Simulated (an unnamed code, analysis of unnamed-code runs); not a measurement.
# Migration in CsCaF3 (Pm-3m): V_F hop (4.5 Å), charge 0

Wanted: path and barrier of a jump of F in CsCaF3 (Pm-3m) at charge 0. The case: V_F hop (4.5 Å), in a cell of 60 host atoms with 1 F taken out.

Main program and level: unnamed code; plane-wave PAW DFT, PBEsol; nudged elastic band between two relaxed defect structures.

## Step 1: Set-up

The cell holds 59 atoms: 12 Cs, 12 Ca and 35 F. Its edges and angles: a = 10.048 Å, b = 12.710 Å, c = 8.987 Å, α = 90.0°, β = 90.0°, γ = 108.4°. It derives from CsCaF3 (space group Pm-3m). Nearest the centre at fractional (0.833, 0.333, 0.500): Cs45 at 2.25 Å, F28 at 2.25 Å, F24 at 2.25 Å, F9 at 2.25 Å, Cs18 at 2.25 Å, Ca21 at 3.18 Å, Ca6 at 3.18 Å, Ca4 at 3.18 Å.

The cell's shortest repeat is 9.0 Å.

## Step 2: Relaxation of the start point, charge 0

The ends come first: from an unrelaxed start the top is counted from too high an energy, and the barrier comes out too low. Small random displacements break the symmetry of the ideal sites, so that the defect can distort if it gains by it. The cell holds an odd number of electrons, so the run is spin-polarised with the moment held at 1 μB.

q0_M1.start/input.yaml

```yaml
crystal:
  lattice:
    - [8.98746481, 4.4937324, 0.0]
    - [-8.98746481, 8.98746481, 0.0]
    - [0.0, 0.0, 8.98746481]
  atoms:
    - { symbol: Cs, position: [0.0, 0.0, 0.0] }
    - { symbol: Cs, position: [0.33333333, 0.33333333, 0.0] }
    - { symbol: Cs, position: [0.66666667, 0.16666667, 0.0] }
    - { symbol: Ca, position: [0.0, 0.25, 0.25] }
    - { symbol: Ca, position: [0.33333333, 0.08333333, 0.25] }
    - { symbol: Ca, position: [0.66666667, 0.41666667, 0.25] }
    - { symbol: F, position: [0.16666667, 0.16666667, 0.25] }
    - { symbol: F, position: [0.5, 0.0, 0.25] }
    - { symbol: F, position: [0.83333333, 0.33333333, 0.25] }
    - { symbol: F, position: [0.16666667, 0.41666667, 0.25] }
    - { symbol: F, position: [0.5, 0.25, 0.25] }
    - { symbol: F, position: [0.83333333, 0.08333333, 0.25] }
    - { symbol: F, position: [0.0, 0.25, 0.0] }
    - { symbol: F, position: [0.33333333, 0.08333333, 0.0] }
    - { symbol: F, position: [0.66666667, 0.41666667, 0.0] }
    - { symbol: Cs, position: [0.0, 0.0, 0.5] }
    - { symbol: Cs, position: [0.33333333, 0.33333333, 0.5] }
    - { symbol: Cs, position: [0.66666667, 0.16666667, 0.5] }
    - { symbol: Ca, position: [0.0, 0.25, 0.75] }
    - { symbol: Ca, position: [0.33333333, 0.08333333, 0.75] }
    - { symbol: Ca, position: [0.66666667, 0.41666667, 0.75] }
    - { symbol: F, position: [0.16666667, 0.16666667, 0.75] }
    - { symbol: F, position: [0.5, 0.0, 0.75] }
    - { symbol: F, position: [0.83333333, 0.33333333, 0.75] }
    - { symbol: F, position: [0.16666667, 0.41666667, 0.75] }
    - { symbol: F, position: [0.5, 0.25, 0.75] }
    - { symbol: F, position: [0.83333333, 0.08333333, 0.75] }
    - { symbol: F, position: [0.0, 0.25, 0.5] }
    - { symbol: F, position: [0.33333333, 0.08333333, 0.5] }
    - { symbol: Cs, position: [0.0, 0.5, 0.0] }
    - { symbol: Cs, position: [0.33333333, 0.83333333, 0.0] }
    - { symbol: Cs, position: [0.66666667, 0.66666667, 0.0] }
    - { symbol: Ca, position: [0.0, 0.75, 0.25] }
    - { symbol: Ca, position: [0.33333333, 0.58333333, 0.25] }
    - { symbol: Ca, position: [0.66666667, 0.91666667, 0.25] }
    - { symbol: F, position: [0.16666667, 0.66666667, 0.25] }
    - { symbol: F, position: [0.5, 0.5, 0.25] }
    - { symbol: F, position: [0.83333333, 0.83333333, 0.25] }
    - { symbol: F, position: [0.16666667, 0.91666667, 0.25] }
    - { symbol: F, position: [0.5, 0.75, 0.25] }
    - { symbol: F, position: [0.83333333, 0.58333333, 0.25] }
    - { symbol: F, position: [0.0, 0.75, 0.0] }
    - { symbol: F, position: [0.33333333, 0.58333333, 0.0] }
    - { symbol: F, position: [0.66666667, 0.91666667, 0.0] }
    - { symbol: Cs, position: [0.0, 0.5, 0.5] }
    - { symbol: Cs, position: [0.33333333, 0.83333333, 0.5] }
    - { symbol: Cs, position: [0.66666667, 0.66666667, 0.5] }
    - { symbol: Ca, position: [0.0, 0.75, 0.75] }
    - { symbol: Ca, position: [0.33333333, 0.58333333, 0.75] }
    - { symbol: Ca, position: [0.66666667, 0.91666667, 0.75] }
    - { symbol: F, position: [0.16666667, 0.66666667, 0.75] }
    - { symbol: F, position: [0.5, 0.5, 0.75] }
    - { symbol: F, position: [0.83333333, 0.83333333, 0.75] }
    - { symbol: F, position: [0.16666667, 0.91666667, 0.75] }
    - { symbol: F, position: [0.5, 0.75, 0.75] }
    - { symbol: F, position: [0.83333333, 0.58333333, 0.75] }
    - { symbol: F, position: [0.0, 0.75, 0.5] }
    - { symbol: F, position: [0.33333333, 0.58333333, 0.5] }
    - { symbol: F, position: [0.66666667, 0.91666667, 0.5] }
basis:
  ecutwfc: 420
  xc_grid: 2
hamiltonian:
  xc: pbesol
kpoints:
  mp_grid: { grid: [1, 1, 1], shift: [0.25, 0.25, 0.25] }
magnetization:
  spin_polarized: true
  initial_magnetization: 1
  spin_locking: { lock_magnetization: hard }
scf:
  occupations: { method: fixed }
  max_iter: 120
output:
  forces: true
relax:
  f_tol: 0.02
  max_steps: 70
  random_displacement: { amplitude: 0.03, seed: 6215 }
```

Command:

```
$ dft run input.yaml --threads 32 --pin off --max-ram 84787MiB --backend cuda --events-out ev --progress --plain --runs-dir out --max-vram 78GiB
```

Log:

```text
[...]
Engine: dft, aarch64-unknown-linux-gnu
[...]
Pseudopotential: Cs, paw, valence charge 9, recommended cutoff 420 eV (normal), Cs.paw
Pseudopotential: Ca, paw, valence charge 10, recommended cutoff 420 eV (normal), Ca.paw
Pseudopotential: F, paw, valence charge 7, recommended cutoff 420 eV (normal), F.paw
Functional definition: PBEsol
[...]
Crystal: 59 atoms, lattice volume = 1088.937 Å³
Basis set: ecut = 420 eV, 21293 PW (Γ), exchange–correlation on 144×180×128 points (8 copies of the dense FFT grid, shifted against one another)
Bands: 296, of which v1, the nominal top of the filled ones, is band 237 counted from 1 (236 counted from 0)
[...]
k-points: 1
[...]
SCF iter   2: F=—  HF=-116682.125550 eV  |F-HF|=—  |Δ(HF+E_count)|=    7.78e1  Δρ=1.87e-2 (↑1.87e-2 ↓1.83e-2)  dr2=2.52e1  dr2_m=4.17e-2  M=1.000 μB ∫|m|=1.066 μB  β_m=0.33  ethr=3.10e-3  ⟨swp⟩=6.0  H [...]
[...]
SCF iter  10: F=-116674.264986 eV  HF=-116674.264987 eV  |F-HF|=1.02e-6  |Δ(HF+E_count)|=   7.21e-7  Δρ=9.96e-6 (↑9.96e-6 ↓9.78e-6)  dr2=3.45e-6  dr2_m=2.64e-9  M=1.000 μB ∫|m|=1.014 μB  ethr=2.11e-9  [...]
SCF 1 converged in 10 iterations: F = -116674.264986 eV  dr2 = 3.45e-6
[...]
relax step   1: F+E_penalty+E_count = -116674.26498600 eV  Δ(F+E_penalty+E_count) = +0.000e0 eV  max|allowed force component| = 4.193e-1 eV/Å  Δτ_max = 0.0000 Å  (10 SCF iters, dr2 threshold 1.00e-5 e [...]
[...]
SCF 2 converged in 7 iterations: F = -116674.314723 eV  dr2 = 1.35e-6
[...]
SCF 4 converged in 6 iterations: F = -116674.413402 eV  dr2 = 8.79e-8
[...]
relax step   4: F+E_penalty+E_count = -116674.41340180 eV  Δ(F+E_penalty+E_count) = -1.121e-3 eV  max|allowed force component| = 6.188e-3 eV/Å  Δτ_max = 0.0098 Å  (6 SCF iters, accepted)
SCF converged after 6 iterations
[...]
```

The job ended after 4.2 s (1 × NVIDIA GB200 with 32 threads of Arm Neoverse V2, shared host; peak memory 1.6 GiB; 13 s of CPU time).

Relaxation path:

```tsv
step	energy less that of the first step (eV)	largest force component (eV/Å)
1	0.0000	0.4193
2	-0.0497	0.2752
3	-0.1473	0.0256
4	-0.1484	0.0062
```

The atoms that moved most (Å, from the sites as typed, ahead of the random displacement):

```tsv
atom	dx	dy	dz	length
Cs17	-0.036	-0.037	0.001	0.052
Cs45	0.035	0.038	-0.001	0.052
Cs47	-0.034	0.037	0.000	0.050
Cs18	0.033	-0.037	-0.001	0.050
F28	-0.015	-0.016	0.000	0.022
F58	0.015	0.015	0.000	0.021
F24	-0.006	-0.001	0.019	0.020
F9	-0.006	-0.001	-0.018	0.019
```

Neighbours of F28 at the end:

```tsv
atom	distance (Å)
Ca19	2.248
Ca4	2.249
Cs17	3.148
Cs18	3.158
F12	3.171
F27	3.172
Cs16	3.179
Cs45	3.181
F22	3.182
F7	3.183
F9	3.184
F24	3.184
F25	3.186
F10	3.187
```

Numbers from this step:

```yaml
free_energy: -116674.4134 eV
total_moment: 1 μB
integral_of_the_absolute_spin_density: 1.014 μB
spin_contamination: 6.47e-4
r_m_s_move_of_the_farther_half_of_the_atoms: 0.004420 Å
largest_move_from_the_ideal_geometry_of_this_structure_a_common_shift_of_the_far_atoms_taken_out: 0.05259 Å
```

The relaxation gained 0.148 eV and ended with a largest force component of 0.0062 eV/Å.

## Step 3: Relaxation of the end point, charge 0

The end point is relaxed in the same cell and settings, so that the two energies compare. Atoms more than 3.2 Å from the middle of the hop start where the first relaxation left them, the nearer ones on or close to their ideal places, with small random displacements.

q0_M1.end/input.yaml

```yaml
crystal:
  lattice:
    - [8.98746481, 4.4937324, 0.0]
    - [-8.98746481, 8.98746481, 0.0]
    - [0.0, 0.0, 8.98746481]
  atoms:
    - { symbol: Cs, position: [0.00018955, -1.514e-05, -3.2e-05] }
    - { symbol: Cs, position: [0.33250612, 0.33306418, 5.328e-05] }
[... 1 atom line left out ...]
    - { symbol: Ca, position: [0.0, 0.25, 0.25] }
[... 1 atom line left out ...]
    - { symbol: Ca, position: [0.66666667, 0.41666667, 0.25] }
[... 2 atom lines left out ...]
    - { symbol: F, position: [0.83333333, 0.33333333, 0.25] }
    - { symbol: F, position: [0.16667879, 0.41668881, 0.25032198] }
[... 7 atom lines left out ...]
    - { symbol: Cs, position: [0.66666667, 0.16666667, 0.5] }
    - { symbol: Ca, position: [0.0, 0.25, 0.75] }
[... 1 atom line left out ...]
    - { symbol: Ca, position: [0.66666667, 0.41666667, 0.75] }
[... 2 atom lines left out ...]
    - { symbol: F, position: [0.83333333, 0.33333333, 0.75] }
    - { symbol: F, position: [0.16663409, 0.4166415, 0.74965697] }
[... 2 atom lines left out ...]
    - { symbol: F, position: [-0.333333, 0.416667, 0.5] }
[... 12 atom lines left out ...]
    - { symbol: F, position: [0.83337916, 0.58290367, 0.24838253] }
[... 3 atom lines left out ...]
    - { symbol: Cs, position: [0.0, 0.5, 0.5] }
[... 13 atom lines left out ...]
    - { symbol: F, position: [0.66664329, 0.91670916, 0.49999179] }
basis:
  ecutwfc: 420
  xc_grid: 2
hamiltonian:
  xc: pbesol
kpoints:
  mp_grid: { grid: [1, 1, 1], shift: [0.25, 0.25, 0.25] }
magnetization:
  spin_polarized: true
  initial_magnetization: 1
  spin_locking: { lock_magnetization: hard }
scf:
  occupations: { method: fixed }
  max_iter: 120
output:
  forces: true
relax:
  f_tol: 0.02
  max_steps: 70
  random_displacement: { amplitude: 0.01, seed: 6215 }
```

Log:

```text
[...]
Crystal: 59 atoms, lattice volume = 1088.937 Å³
Basis set: ecut = 420 eV, 21293 PW (Γ), exchange–correlation on 144×180×128 points (8 copies of the dense FFT grid, shifted against one another)
Bands: 296, of which v1, the nominal top of the filled ones, is band 237 counted from 1 (236 counted from 0)
[...]
k-points: 1
[...]
SCF iter   2: F=—  HF=-116682.257609 eV  |F-HF|=—  |Δ(HF+E_count)|=    7.78e1  Δρ=1.87e-2 (↑1.87e-2 ↓1.83e-2)  dr2=2.53e1  dr2_m=4.21e-2  M=1.000 μB ∫|m|=1.069 μB  β_m=0.33  ethr=3.10e-3  ⟨swp⟩=6.0  H [...]
[...]
SCF iter  10: F=-116674.363997 eV  HF=-116674.363998 eV  |F-HF|=6.87e-7  |Δ(HF+E_count)|=   5.77e-8  Δρ=9.13e-6 (↑9.13e-6 ↓8.95e-6)  dr2=3.12e-6  dr2_m=2.60e-9  M=1.000 μB ∫|m|=1.014 μB  ethr=2.11e-9  [...]
SCF 1 converged in 10 iterations: F = -116674.363997 eV  dr2 = 3.12e-6
[...]
relax step   1: F+E_penalty+E_count = -116674.36399704 eV  Δ(F+E_penalty+E_count) = +0.000e0 eV  max|allowed force component| = 1.909e-1 eV/Å  Δτ_max = 0.0000 Å  (10 SCF iters, dr2 threshold 1.00e-5 e [...]
[...]
SCF 2 converged in 7 iterations: F = -116674.374999 eV  dr2 = 7.06e-7
[...]
SCF 4 converged in 6 iterations: F = -116674.413425 eV  dr2 = 5.52e-8
relax step   4: F+E_penalty+E_count = -116674.41342528 eV  Δ(F+E_penalty+E_count) = -1.104e-3 eV  max|allowed force component| = 5.279e-3 eV/Å  Δτ_max = 0.0098 Å  (6 SCF iters, accepted)
SCF converged after 6 iterations
[...]
```

Run time: 4.1 s. Hardware: 1 × NVIDIA GB200 with 32 threads; peak memory 1.5 GiB; 13 s of CPU time.

Relaxation path:

```tsv
step	energy less that of the first step (eV)	largest force component (eV/Å)
1	0.0000	0.1909
2	-0.0110	0.2059
3	-0.0483	0.0439
4	-0.0494	0.0053
```

The atoms that moved most (Å, from the sites as typed, ahead of the random displacement):

```tsv
atom	dx	dy	dz	length
Cs17	0.070	0.075	-0.002	0.102
Cs18	-0.036	-0.037	0.001	0.051
Cs45	-0.034	0.038	0.000	0.051
Cs16	0.031	-0.036	0.000	0.048
Cs47	0.030	-0.037	0.000	0.048
F22	-0.002	0.003	0.021	0.022
F7	-0.002	0.002	-0.021	0.021
F28	0.014	0.015	0.000	0.021
```

Neighbours of F28 at the end:

```tsv
atom	distance (Å)
Ca6	2.248
Ca21	2.249
Cs17	3.148
Cs45	3.160
F56	3.172
F41	3.172
Cs18	3.180
Cs47	3.180
F37	3.183
F52	3.184
F24	3.185
F9	3.185
F11	3.187
F26	3.187
```

Read from the output:

```yaml
free_energy: -116674.4134 eV
total_moment: 1 μB
integral_of_the_absolute_spin_density: 1.014 μB
spin_contamination: 6.47e-4
r_m_s_move_of_the_farther_half_of_the_atoms: 0.01073 Å
largest_move_from_the_ideal_geometry_of_this_structure_a_common_shift_of_the_far_atoms_taken_out: 0.05181 Å
```

The relaxation gained 0.049 eV and ended with a largest force component of 0.0053 eV/Å. The end lies within 1 meV of the start.

(Part 1 of 3 ends here.)

[Logs are printed without paths, hosts, clocks, repeated set-up lines and the standing remarks that a program may print on its own settings, such as how far it seeks lower states.]

[Hosts, paths, dates, database ids (printed as entryN), source tags and the programs' standing remarks are cut or masked in the printed files.]
